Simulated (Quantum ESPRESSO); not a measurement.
# Calculated records

**Core-hole calculation of the Zn K edge in ZnGeO3 (R-3)**

Symmetry: R-3, No. 148, trigonal system. The conventional cell has a = 5.045 Å, b = 5.045 Å, c = 14.083 Å, α = 90.00°, β = 90.00°, γ = 120.00°. Nearest to Ge lie 6 O at 1.90 to 1.96 Å. Nearest to Zn lie 6 O at 2.02 to 2.34 Å. Nearest to O lie 2 Ge at 1.90 to 1.96 Å and 2 Zn at 2.02 to 2.34 Å. Farther neighbours and most contacts between anions are not listed.

```
method                                          : X-ray absorption near-edge structure, plane-wave PAW PBEsol, one-electron final states by a Lanczos continued fraction (and 2 further levels or steps)
program                                         : Quantum ESPRESSO 7.5
settings of one run                             : absorber element Zn, edge K, core hole FCH, operator dipole, 5×5×5 k-mesh, broadening Lorentzian half width 0.4 eV, core width tabulated 1.67 eV, cutoff 62 Ry, hole distance 5.045 Å
notes                                           : The holes are only 5.0 Å apart, so the shape is probably not converged with cell size; no larger cell was run here. The structure is a computed Materials Project entry and may be a hypothetical form.
absorber and edge                               : Zn K, atom 3 of the ground-state input (counted from 1)
surroundings                                    : 3 O at 2.02 Å and 3 O at 2.34 Å (6-fold, site symmetry 3)
highest intensity below 24 eV                   : 7.9 eV above the zero, height 1.98
photon energy of the zero, with the added terms : 9655.2 eV (raw 9686.2 eV; PBEsol puts this hole about 9 eV below PBE, itself good to a few eV)
```

The Zn K edge of atom 3, with 3 O at 2.02 Å and 3 O at 2.34 Å (6-fold, site symmetry 3), has its highest intensity of the first 24 eV at 7.9 eV above the zero, near 9663 eV in photon energy (PBEsol puts this hole about 9 eV below PBE, itself good to a few eV), 2.0 times the mean level of the first 20 eV (Lorentzian half width 0.83 eV up to 4 eV, rising linearly to 1.75 eV at 25 eV (not a setting of the program: the run's 0.4 eV curve was folded afterwards with a further Lorentzian)). With each curve scaled to its own mean, the area from −2 to 6 eV with the hole is 2.6 against 1.8, and the centre of weight from −1 to 20 eV moves by -1.3 eV: the hole pulls the absorber's empty states down.

Measured cost of this study's runs, whether or not they are used above (PBEsol, ZnGeO3, 10 atoms), on shared hosts:

| program | run | k-mesh | cutoff | core hole | hardware | runs | wall time |
| --- | --- | --- | --- | --- | --- | --- | --- |
| Quantum ESPRESSO's pw.x | SCF | 7×7×7 | 62 Ry | – | 4 MPI ranks of Intel Xeon 6975P-C (Granite Rapids) | 1 | 1.8 min |
| Quantum ESPRESSO's xspectra.x | absorption spectrum | 4×4×4 | 62 Ry | – | 4 MPI ranks of Intel Xeon 6975P-C (Granite Rapids) | 1 | 67 s |
| Quantum ESPRESSO's pw.x | SCF | 5×5×5 | 62 Ry | – | 4 MPI ranks of Intel Xeon 6975P-C (Granite Rapids) | 1 | 30 s |
| Quantum ESPRESSO's ld1.x | pseudopotential | – | – | FCH | 1 thread of Intel Xeon 6975P-C (Granite Rapids) | 1 | 0.88 s |
| Quantum ESPRESSO's pw.x | SCF | 5×5×5 | 62 Ry | FCH | 4 MPI ranks of Intel Xeon 6975P-C (Granite Rapids) | 1 | 53 s |
| Quantum ESPRESSO's xspectra.x | absorption spectrum | 5×5×5 | 62 Ry | FCH | 4 MPI ranks of Intel Xeon 6975P-C (Granite Rapids) | 2 | 59 s to 2.2 min each |
| Quantum ESPRESSO's pw.x | SCF (altered settings) | 5×5×5 | 62 Ry | FCH | 4 MPI ranks of Intel Xeon 6975P-C (Granite Rapids) | 1 | 52 s |
| Quantum ESPRESSO's xspectra.x | absorption spectrum (altered settings) | 3×3×3 | 62 Ry | FCH | 4 MPI ranks of Intel Xeon 6975P-C (Granite Rapids) | 1 | 33 s |

Each time is that of one step. Some steps read the files of earlier runs, which need not all be listed here.

[Logs are printed without paths, hosts, clocks, repeated set-up lines and the standing remarks that a program may print on its own settings, such as how far it seeks lower states.]

[Hosts, paths, dates, database ids (printed as entryN), source tags and the programs' standing remarks are cut or masked in the printed files.]

[Lists of maxima count a maximum above −3 eV only where it reaches 4 % of the highest in the window and stands out from its surroundings by 2 % of it (1.5 % where it reaches 55 %); shoulders and weaker maxima are passed over, and of the rest the first, up to two pre-edge ones and the few strongest are named.]
